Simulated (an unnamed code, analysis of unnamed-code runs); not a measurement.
# RuS2(100): segregation of In_Ru

Question: does neutral In_Ru prefer the (100) surface of RuS2 or the inside, and by how much? The same defect is put at one site in each of several layers from the top towards the middle of one slab. Model: a cell of 96 host atoms with 1 Ru taken out and 1 In put in.

Main program and level: unnamed code; plane-wave PAW DFT, PBE and LDA; a slab with vacuum, neutral defects.

### 1. The structure

The cell holds 96 atoms: 31 Ru, 1 In and 64 S. Its edges and angles: a = 11.261 Å, b = 11.261 Å, c = 23.000 Å, α = 90.0°, β = 90.0°, γ = 90.0°. It derives from RuS2 (space group Pa-3), repeated 2×2×1. Vacuum lies along c. Nearest the centre at fractional (0.503, 0.494, 0.680): In8 at 0.00 Å, S72 at 2.22 Å, S66 at 2.30 Å, S94 at 2.35 Å, S19 at 2.36 Å, S47 at 2.37 Å, S67 at 3.50 Å, S23 at 3.52 Å.

The cell's shortest repeat is 11.3 Å.

### 2. The clean slab

The slab is cut stoichiometric, symmetric and without a dipole, at the in-plane lattice of the database's bulk structure, and all its atoms relax. Miller indices refer to pymatgen's conventional standard cell, whose axes can be ordered otherwise than in the space-group symbol.

Contents of slab/input.yaml:

```yaml
crystal:
  lattice:
    - [5.63061, 0.0, 0.0]
    - [0.0, 5.63061, 0.0]
    - [0.0, 0.0, 23.0]
  atoms:
    - { symbol: Ru, position: [0.5, 0.5, 0.4387977] }
    - { symbol: Ru, position: [0.5, 1.0, 0.3163932] }
    - { symbol: Ru, position: [1.0, 0.5, 0.3163932] }
    - { symbol: Ru, position: [1.0, 1.0, 0.4387977] }
    - { symbol: Ru, position: [0.5, 0.5, 0.6836068] }
    - { symbol: Ru, position: [0.5, 1.0, 0.5612023] }
    - { symbol: Ru, position: [1.0, 0.5, 0.5612023] }
    - { symbol: Ru, position: [1.0, 1.0, 0.6836068] }
    - { symbol: S, position: [0.8882042, 0.1117958, 0.2890245] }
    - { symbol: S, position: [0.1117958, 0.6117958, 0.4661664] }
    - { symbol: S, position: [0.6117958, 0.8882042, 0.4114291] }
    - { symbol: S, position: [0.3882042, 0.3882042, 0.3437618] }
    - { symbol: S, position: [0.6117958, 0.6117958, 0.2890245] }
    - { symbol: S, position: [0.3882042, 0.1117958, 0.4661664] }
    - { symbol: S, position: [0.8882042, 0.3882042, 0.4114291] }
    - { symbol: S, position: [0.1117958, 0.8882042, 0.3437618] }
    - { symbol: S, position: [0.8882042, 0.1117958, 0.5338336] }
    - { symbol: S, position: [0.1117958, 0.6117958, 0.7109755] }
    - { symbol: S, position: [0.6117958, 0.8882042, 0.6562382] }
    - { symbol: S, position: [0.3882042, 0.3882042, 0.5885709] }
    - { symbol: S, position: [0.6117958, 0.6117958, 0.5338336] }
    - { symbol: S, position: [0.3882042, 0.1117958, 0.7109755] }
    - { symbol: S, position: [0.8882042, 0.3882042, 0.6562382] }
    - { symbol: S, position: [0.1117958, 0.8882042, 0.5885709] }
basis:
  ecutwfc: 420
  xc_grid: 2
hamiltonian:
  xc: pbe
  pseudopotentials: { kind: paw, paw: { folder: soft_1 } }
kpoints:
  mp_grid: { grid: [4, 4, 1] }
scf:
  occupations: { method: fermi_dirac, width: 0.01 }
  max_iter: 100
relax:
  f_tol: 0.01
  max_steps: 100
  random_displacement: { amplitude: 0.03, seed: 5569 }
output:
  forces: true
  eigenvalues: true
```

Started as:

```
> dft run input.yaml --threads 32 --pin off --max-ram 84787MiB --backend cuda --events-out ev --progress --plain --runs-dir out --max-vram 78GiB
```

Numbers of over 12 decimals in the logs are rounded to 6 here.

The log of the run:

```text
[...]
Engine: dft, aarch64-unknown-linux-gnu
[...]
Pseudopotential: Ru, paw, valence charge 16, recommended cutoff 420 eV (normal), soft_1/Ru.paw
Pseudopotential: S, paw, valence charge 6, recommended cutoff 420 eV (normal), soft_1/S.paw
Functional definition: PBE
[...]
Crystal: 24 atoms, lattice volume = 729.187 Å³
Basis set: ecut = 420 eV, 14257 PW (Γ), exchange–correlation on 80×80×320 points (8 copies of the dense FFT grid, shifted against one another)
Bands: 136, of which v1, the nominal top of the filled ones, is band 112 counted from 1 (111 counted from 0)
[...]
k-points: 10 of 16 (time reversal used)
[...]
Functional: x = pbe(κ = 0.804, μ = 0.219515), c = pbe(β = 0.066725)
[...]
preconditioner: auto → Resta (q_TF=auto, 2.241 Å⁻¹)  ε∞=5.9  [insulator: Δε(μ)=0.690 eV  Ē_g=7.826 eV  σ=0.010 eV  W_gap=1.00  n_scr=124 (ndim 8)  ℏωp=17.4 eV  f_vac=0.464  D(μ)=0.00/eV (n_scr^D=0)  ε [...]
SCF iter   2: F=—  HF=-61471.523744 eV  |F-HF|=—  |Δ(HF+E_count)|=   4.61e-2  Δρ=1.04e-2  dr2=6.63e-1  ethr=5.64e-4  ⟨swp⟩=2.8  Hψ=1780  notcnv=0  defer=186
[...]
SCF iter   8: F=-61471.497648 eV  HF=-61471.497662 eV  |F-HF|=1.47e-5  |Δ(HF+E_count)|=   3.73e-5  Δρ=7.89e-5  dr2=5.78e-5  ethr=4.46e-8  ⟨swp⟩=13.3  Hψ=7301  notcnv=0
SCF 2 converged in 8 iterations: F = -61471.497648 eV  dr2 = 5.78e-5
[...]
SCF 5 converged in 7 iterations: F = -61471.940952 eV  dr2 = 4.93e-8
relax step   5: F+E_penalty+E_count = -61471.94095217 eV  Δ(F+E_penalty+E_count) = -3.705e-4 eV  max|allowed force component| = 3.911e-3 eV/Å  Δτ_max = 0.0028 Å  (7 SCF iters, accepted)
SCF converged after 7 iterations
[...]
--- Relaxed structure (5 steps of the walk, 5 accepted, 0 SCFs on fresh bases) ---
[...]
```

It took 4.9 s on 1 × NVIDIA GB200 with 32 threads of Arm Neoverse V2, shared host; peak memory 1.2 GiB.

Step by step:

| step | energy less that of the first step (eV) | largest force component (eV/Å) |
| --- | --- | --- |
| 1 | 0.0000 | 2.0209 |
| 2 | -0.3299 | 1.0977 |
| 3 | -0.7624 | 0.1354 |
| 4 | -0.7729 | 0.0265 |
| 5 | -0.7732 | 0.0039 |

The atoms that moved most (Å, from the sites as typed, ahead of the random displacement, the mean shift of all atoms taken out):

| atom | dx | dy | dz | length |
| --- | --- | --- | --- | --- |
| Ru8 | 0.043 | -0.066 | -0.087 | 0.117 |
| Ru5 | -0.043 | -0.066 | -0.087 | 0.117 |
| Ru3 | -0.043 | -0.066 | 0.087 | 0.117 |
| Ru2 | 0.043 | -0.066 | 0.087 | 0.117 |
| S14 | -0.014 | 0.043 | 0.021 | 0.050 |
| S10 | 0.014 | 0.043 | 0.021 | 0.050 |
| S19 | 0.007 | -0.035 | 0.035 | 0.050 |
| S23 | -0.007 | -0.035 | 0.035 | 0.050 |

Final coordinates:

```xyz
24
Lattice="5.6306 0.0000 0.0000 0.0000 5.6306 0.0000 0.0000 0.0000 23.0000" Properties=species:S:1:pos:R:3
Ru    2.8084    2.8375   10.0843
Ru    2.8544    5.5589    7.3655
Ru    5.5846    2.7436    7.3655
Ru    5.6307    5.6528   10.0843
Ru    2.7694    2.7434   15.6367
Ru    2.8154    5.6526   12.9179
Ru    5.6237    2.8373   12.9180
Ru    5.6699    5.5588   15.6367
S     4.9789    0.6404    6.6585
S     0.6398    3.4817   10.7444
S     3.4540    5.0077    9.4331
S     2.1751    2.1451    7.8728
S     3.4602    3.4557    6.6585
S     2.1686    0.6663   10.7444
S     4.9850    2.1924    9.4330
S     0.6333    4.9605    7.8728
S     4.9840    0.6662   12.2580
S     0.6451    3.4555   16.3437
S     3.4488    4.9602   15.1295
S     2.1697    2.1922   13.5692
S     3.4551    3.4815   12.2580
S     2.1637    0.6401   16.3437
S     4.9905    2.1449   15.1295
S     0.6388    5.0075   13.5691
```

With the common shift taken out, atoms move by up to 0.12 Å from the bulk-cut sites, and by up to 0.09 Å along the normal.

On a dense mesh the slab's energy differs by under 1 meV an atom, so the sampling is kept; the layers are compared at one sampling, where most of this error should cancel, which was not tested.

### 3. Does the supercell reconstruct?

The clean supercell is relaxed from displaced atoms, since a reconstruction that only the larger cell allows would otherwise be counted to the defect.

Contents of pristine.relax/input.yaml:

```yaml
crystal:
  lattice:
    - [11.26122, 0.0, 0.0]
    - [0.0, 11.26122, 0.0]
    - [0.0, 0.0, 23.0]
  atoms:
    - { symbol: Ru, position: [0.24938682, 0.25196745, 0.43844771] }
    - { symbol: Ru, position: [0.25347561, 0.49363618, 0.32024065] }
    - { symbol: Ru, position: [0.49591223, 0.24363673, 0.32024049] }
    - { symbol: Ru, position: [0.50000365, 0.50197011, 0.43844716] }
[... 86 atom lines left out ...]
    - { symbol: S, position: [0.80625507, 0.94046836, 0.65780328] }
    - { symbol: S, position: [0.69267008, 0.69466724, 0.5899631] }
    - { symbol: S, position: [0.80681266, 0.80915696, 0.53295443] }
    - { symbol: S, position: [0.69213464, 0.55684054, 0.71059536] }
    - { symbol: S, position: [0.94315954, 0.6904704, 0.65780544] }
    - { symbol: S, position: [0.5567252, 0.94466741, 0.5899621] }
basis:
  ecutwfc: 420
  xc_grid: 2
hamiltonian:
  xc: pbe
  pseudopotentials: { kind: paw, paw: { folder: soft_1 } }
kpoints:
  mp_grid: { grid: [2, 2, 1] }
scf:
  occupations: { method: fermi_dirac, width: 0.01 }
  max_iter: 80
output:
  forces: true
relax:
  f_tol: 0.015
  max_steps: 80
  random_displacement: { amplitude: 0.05, seed: 5578 }
```

The log of the run:

```text
[...]
Crystal: 96 atoms, lattice volume = 2916.747 Å³
Basis set: ecut = 420 eV, 56977 PW (Γ), exchange–correlation on 160×160×320 points (8 copies of the dense FFT grid, shifted against one another)
Bands: 544, of which v1, the nominal top of the filled ones, is band 448 counted from 1 (447 counted from 0)
[...]
k-points: 4
[...]
relax step   1: F+E_penalty+E_count = -245886.15346811 eV  Δ(F+E_penalty+E_count) = +0.000e0 eV  max|allowed force component| = 1.638e0 eV/Å  Δτ_max = 0.0000 Å  (15 SCF iters, dr2 threshold 5.63e-6 eV [...]
[...]
SCF iter   9: F=-245886.809219 eV  HF=-245886.809238 eV  |F-HF|=1.91e-5  |Δ(HF+E_count)|=   8.16e-7  Δρ=2.26e-5  dr2=3.14e-5  ethr=1.12e-8  ⟨swp⟩=3.0  Hψ=5683  notcnv=0
SCF 2 converged in 9 iterations: F = -245886.809219 eV  dr2 = 3.14e-5
[...]
SCF 4 converged in 9 iterations: F = -245887.763800 eV  dr2 = 8.94e-8
[...]
relax step   4: F+E_penalty+E_count = -245887.76380030 eV  Δ(F+E_penalty+E_count) = -3.485e-3 eV  max|allowed force component| = 4.565e-3 eV/Å  Δτ_max = 0.0079 Å  (9 SCF iters, accepted)
SCF converged after 9 iterations
[...]
```

Run time: 7.1 s. Hardware: 1 × NVIDIA GB200 with 32 threads; peak memory 1.7 GiB.

Atoms end at most 0.00 Å from the small cell's positions, so the small cell's structure is at least a local minimum.

### 4. The defect, layer by layer

Each layer's defect is relaxed from random displacements. Layer 1 is shown in full.

Contents of layer1_M1.relax/input.yaml:

```yaml
crystal:
  lattice:
    - [11.26122, 0.0, 0.0]
    - [0.0, 11.26122, 0.0]
    - [0.0, 0.0, 23.0]
  atoms:
    - { symbol: Ru, position: [0.24937423, 0.25195315, 0.43846315] }
    - { symbol: Ru, position: [0.25347057, 0.49366305, 0.32024625] }
[... 1 atom line left out ...]
    - { symbol: Ru, position: [0.50003063, 0.50195554, 0.43845444] }
    - { symbol: Ru, position: [0.2459403, 0.2435947, 0.67984261] }
    - { symbol: Ru, position: [0.25001993, 0.50193062, 0.56163581] }
    - { symbol: Ru, position: [0.49938335, 0.25193007, 0.56165553] }
    - { symbol: In, position: [0.50345109, 0.49361887, 0.67984445] }
[... 8 atom lines left out ...]
    - { symbol: S, position: [0.44258552, 0.05914474, 0.53296116] }
    - { symbol: S, position: [0.05730389, 0.3068478, 0.71056971] }
    - { symbol: S, position: [0.30623905, 0.44043862, 0.65775921] }
    - { symbol: S, position: [0.19268192, 0.19466034, 0.58994294] }
    - { symbol: S, position: [0.30681474, 0.30915551, 0.53295217] }
    - { symbol: S, position: [0.19213647, 0.05684296, 0.71058353] }
    - { symbol: S, position: [0.44316254, 0.19044978, 0.65778038] }
    - { symbol: S, position: [0.0567382, 0.44466402, 0.58994411] }
[... 4 atom lines left out ...]
    - { symbol: Ru, position: [0.24593706, 0.74358244, 0.67984711] }
[... 1 atom line left out ...]
    - { symbol: Ru, position: [0.49937652, 0.75191563, 0.56165067] }
    - { symbol: Ru, position: [0.50345186, 0.99361146, 0.67987102] }
[... 5 atom lines left out ...]
    - { symbol: S, position: [0.19259279, 0.55916404, 0.46714754] }
[... 2 atom lines left out ...]
    - { symbol: S, position: [0.44259899, 0.55915406, 0.53294871] }
[... 1 atom line left out ...]
    - { symbol: S, position: [0.30624822, 0.94043829, 0.6577817] }
    - { symbol: S, position: [0.19268161, 0.69467132, 0.5899417] }
    - { symbol: S, position: [0.30680641, 0.80914798, 0.53294815] }
    - { symbol: S, position: [0.1921199, 0.55681136, 0.71056761] }
    - { symbol: S, position: [0.44315607, 0.6904696, 0.65776817] }
[... 5 atom lines left out ...]
    - { symbol: Ru, position: [0.74593245, 0.24361612, 0.67985764] }
    - { symbol: Ru, position: [0.75003012, 0.50191305, 0.56164401] }
[... 1 atom line left out ...]
    - { symbol: Ru, position: [1.00346406, 0.49359442, 0.67983536] }
[... 1 atom line left out ...]
    - { symbol: S, position: [0.55681516, 0.30917267, 0.46716017] }
[... 7 atom lines left out ...]
    - { symbol: S, position: [0.55728135, 0.30687467, 0.71058149] }
    - { symbol: S, position: [0.80621575, 0.44046501, 0.65777451] }
    - { symbol: S, position: [0.69268147, 0.19466418, 0.58995973] }
    - { symbol: S, position: [0.80681806, 0.30914132, 0.5329479] }
    - { symbol: S, position: [0.69213126, 0.05686937, 0.71060995] }
    - { symbol: S, position: [0.94317811, 0.19045031, 0.657779] }
    - { symbol: S, position: [0.55673164, 0.44465918, 0.58995058] }
[... 4 atom lines left out ...]
    - { symbol: Ru, position: [0.74594507, 0.74362597, 0.67984623] }
[... 4 atom lines left out ...]
    - { symbol: S, position: [0.55680791, 0.80916951, 0.46714655] }
[... 3 atom lines left out ...]
    - { symbol: S, position: [0.69258201, 0.55916979, 0.46714003] }
[... 2 atom lines left out ...]
    - { symbol: S, position: [0.94260364, 0.55914283, 0.53294451] }
    - { symbol: S, position: [0.55727451, 0.80684754, 0.71059279] }
    - { symbol: S, position: [0.80623812, 0.94047014, 0.65778598] }
    - { symbol: S, position: [0.69266494, 0.69465546, 0.58995424] }
    - { symbol: S, position: [0.80680729, 0.80914173, 0.53295087] }
    - { symbol: S, position: [0.69212131, 0.55687435, 0.71058813] }
    - { symbol: S, position: [0.94316897, 0.69045434, 0.65776404] }
    - { symbol: S, position: [0.55671763, 0.94466785, 0.58997225] }
basis:
  ecutwfc: 420
  xc_grid: 2
hamiltonian:
  xc: pbe
  pseudopotentials: { kind: paw, paw: { folder: soft_1 } }
kpoints:
  mp_grid: { grid: [2, 2, 1] }
magnetization:
  spin_polarized: true
  initial_magnetization: 1
  spin_locking: { lock_magnetization: hard }
scf:
  occupations: { method: fermi_dirac, width: 0.01 }
  max_iter: 100
output:
  forces: true
relax:
  f_tol: 0.03
  max_steps: 90
  random_displacement: { amplitude: 0.05, seed: 5570 }
```

The log of the run:

```text
[...]
Crystal: 96 atoms, lattice volume = 2916.747 Å³
Basis set: ecut = 420 eV, 56977 PW (Γ), exchange–correlation on 160×160×320 points (8 copies of the dense FFT grid, shifted against one another)
Bands: 543, of which v1, the nominal top of the filled ones, is band 447 counted from 1 (446 counted from 0)
[...]
spin=Collinear: LDOS preconditioning applied to the charge; magnetization (m = ρ↑ − ρ↓) channel mixes plain (no charge-response kernel on spin).
SCF iter   3: F=—  HF=-245602.999798 eV  |F-HF|=—  |Δ(HF+E_count)|=    2.86e0  Δρ=1.01e-2 (↑9.97e-3 ↓1.01e-2)  dr2=5.99e0  dr2_m=3.40e-3  M=1.000 μB ∫|m|=1.020 μB  β_m=0.52  ethr=1.94e-3  ⟨swp⟩=2.4  H [...]
[...]
SCF iter  20: F=-245602.151271 eV  HF=-245602.151272 eV  |F-HF|=4.76e-7  |Δ(HF+E_count)|=   1.85e-6  Δρ=5.73e-6 (↑5.02e-6 ↓5.73e-6)  dr2=5.96e-6  dr2_m=1.16e-7  M=1.000 μB ∫|m|=1.055 μB  ethr=1.10e-9  [...]
SCF 1 converged in 20 iterations: F = -245602.151271 eV  dr2 = 5.96e-6
[...]
relax step   1: F+E_penalty+E_count = -245602.15127104 eV  Δ(F+E_penalty+E_count) = +0.000e0 eV  max|allowed force component| = 5.411e0 eV/Å  Δτ_max = 0.0000 Å  (20 SCF iters, dr2 threshold 2.25e-5 eV [...]
[...]
SCF 6 converged in 33 iterations: F = -245605.935490 eV  dr2 = 1.90e-8
relax step   6: F+E_penalty+E_count = -245605.93548970 eV  Δ(F+E_penalty+E_count) = -3.444e-3 eV  max|allowed force component| = 2.224e-2 eV/Å  Δτ_max = 0.0229 Å  (33 SCF iters, accepted)
SCF converged after 33 iterations
[...]
```

It took 34 s on 1 × NVIDIA GB200 with 32 threads; peak memory 2.1 GiB.

The steps of the relaxation:

```
step  energy less that of the first step (eV)  largest force component (eV/Å)
   1                                   0.0000                          5.4114
   2                                  -3.1942                          1.1517
   3                                  -3.6982                          0.5726
   4                                  -3.7519                          0.3145
   5                                  -3.7808                          0.0710
   6                                  -3.7842                          0.0222
```

The atoms that moved most (Å, from the sites as typed, ahead of the random displacement, the mean shift of all atoms taken out):

```csv
atom,dx,dy,dz,length
S94,0.333,0.063,0.266,0.430
S66,-0.003,-0.254,0.225,0.340
In8,0.098,0.026,0.231,0.252
S47,-0.035,0.150,0.003,0.154
S72,0.042,-0.040,-0.135,0.147
S19,-0.132,-0.005,0.025,0.134
S46,-0.052,0.020,0.023,0.060
S90,0.005,0.034,0.047,0.058
```

Neighbours of In8 at the end:

| atom | distance (Å) |
| --- | --- |
| S66 | 2.535 |
| S72 | 2.569 |
| S47 | 2.584 |
| S94 | 2.585 |
| S19 | 2.629 |
| S67 | 3.440 |
| S23 | 3.596 |
| S90 | 3.610 |

All relaxations:

| layer | depth (Å) | moment (μB) | outcome | structures computed | largest displacement from the input (Å) | time |
| --- | --- | --- | --- | --- | --- | --- |
| 1 | 0.71 | 1 | converged | 6 | 0.43 | 34 s |
| 2 | 3.43 | 1 | converged | 8 | 0.40 | 30 s |

The relaxation ends 39 meV an atom lower than the displaced start, with a largest force component of 0.022 eV/Å.

(Continued in part 2 of 2.)

[Logs are printed without paths, hosts, clocks, repeated set-up lines and the standing remarks that a program may print on its own settings, such as how far it seeks lower states.]

[Hosts, paths, dates, database ids (printed as entryN), source tags and the programs' standing remarks are cut or masked in the printed files.]

[Maps of the electrostatic potential energy from the unnamed code leave out the sawtooth potential of an applied field or a dipole correction, so their vacuum need not be flat.]
